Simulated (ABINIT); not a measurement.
Planning a run of ABINIT 10.8.3 on BaO2 (I4/mmm). The input:

```
acell 3*1.0 Angstrom
rprim 
  -1.900800000000 1.900800000000 3.389300000000
  1.900800000000 -1.900800000000 3.389300000000
  1.900800000000 1.900800000000 -3.389300000000
ntypat 2
znucl 56 8
natom 3
typat 1 2 2
xred 
  0.000000000000 0.000000000000 0.000000000000
  0.390700000000 0.390700000000 0.000000000000
  0.609300000000 0.609300000000 0.000000000000
pp_dirpath "pseudos"
pseudos "Ba.upf, O.upf"
ecut 36
ngkpt 4 4 4
nshiftk 1
shiftk 0 0 0
kptopt 1
chksymbreak 0
istwfk *1
occopt 1
irdwfk 1
optdriver 3
nband 39
ecuteps 3.2
inclvkb 2
awtr 1
symchi 1
irdqps 1
gwcalctyp 28
nqptdm 12
qptdm 
  0.2500000000 0.0000000000 0.0000000000
  0.5000000000 0.0000000000 0.0000000000
  0.2500000000 0.2500000000 0.0000000000
  0.5000000000 0.2500000000 0.0000000000
  -0.2500000000 0.2500000000 0.0000000000
  0.5000000000 0.5000000000 0.0000000000
  0.2500000000 0.2500000000 0.2500000000
  -0.2500000000 0.2500000000 0.2500000000
  0.5000000000 0.5000000000 0.2500000000
  -0.2500000000 0.5000000000 0.2500000000
  -0.2500000000 -0.2500000000 0.2500000000
  0.5000000000 0.5000000000 0.5000000000
indata_prefix "in"
outdata_prefix "out"
tmpdata_prefix "tmp"
```

```sh
OMP_NUM_THREADS=1 mpirun -n 4 abinit run.abi > log; mrgscr < mrgscr.stdin
```

How long will it take on 4 MPI ranks of Intel Xeon Platinum 8259CL at 2.50GHz (Skylake/Cascade Lake), shared host, and how much memory?

It took 2.7 min; on shared hardware allow 81 s to 5.4 min. Peak host memory was 1.7 GiB.

[Paths, hosts, dates, memory and timing lines, banners, echoed tables and standing remarks are left out of the program output.]

[Logs are printed without paths, hosts, clocks, repeated set-up lines and the standing remarks that a program may print on its own settings, such as how far it seeks lower states.]

[Runs of the session that timed out or met a known fault of the program may be left out.]

[Hosts, paths, dates, database ids (printed as entryN), source tags and the programs' standing remarks are cut or masked in the printed files.]

[G0W0 gaps are taken among the corrected bands and points alone; a level outside them can change the order at an edge.]

[Where the unnamed code stands beside ABINIT at settings called matched, ABINIT's density can come from a denser mesh and the files from another edition; pairs whose starting gaps differed by over 0.03 eV were left out, so agreement reads better than it is.]
